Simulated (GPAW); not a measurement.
# Calculated records

## A 8-layer slab of K(100): work function by functional and basis

The cell holds 8 atoms: 8 K. Its edges and angles: a = 5.230 Å, b = 5.230 Å, c = 32.305 Å, α = 90.0°, β = 90.0°, γ = 90.0°. Vacuum lies along c.

```
K
1.0
     5.23000    0.00000    0.00000
     0.00000    5.23000    0.00000
     0.00000    0.00000   32.30500
K
8
Cartesian
  2.6150 2.6150 7.0000
  0.0000 0.0000 9.6150
  2.6150 2.6150 12.2300
  0.0000 0.0000 14.8450
  2.6150 2.6150 17.4600
  0.0000 0.0000 20.0750
  2.6150 2.6150 22.6900
  0.0000 0.0000 25.3050
```

```
method                    : GPAW, PAW setups; slab in vacuum (and 2 further levels or steps)
program                   : GPAW 26.7.0
settings of one run       : mode pw, cutoff 400 eV, PBE, k mesh (6, 6), fermi-dirac smearing, smearing width 0.1 eV, nbands 160, dipole on, probe 4.8 Å
cost                      : 9 runs, 52 min in all on 1 thread of Intel Xeon 6975P-C (Granite Rapids), shared host (the runs of this entry)
notes                     : The in-plane lattice was kept as typed, which isn’t the functional’s own and leaves some strain; spin-orbit coupling and temperature are left out.
work function, both faces : 2.24 eV
dipole along the normal   : 1.7e-5 e Å, near the numerical noise
```

With plane waves and PBE the work function is 2.24 eV on the upper face and 2.24 eV on the lower. The measured value for polycrystalline K, which weights the faces of low work function, is 2.29 eV (as compiled in "Anisotropic work function of elemental crystals", 2019, arxiv:1902.07811); the relaxed upper face lies 0.053 eV under it with PBE, and PBE comes nearest (2.24 eV). Measured work functions scatter by a tenth of an eV or more between methods.

[Logs are printed without paths, hosts, clocks, repeated set-up lines and the standing remarks that a program may print on its own settings, such as how far it seeks lower states.]

[Hosts, paths, dates, database ids (printed as entryN), source tags and the programs' standing remarks are cut or masked in the printed files.]
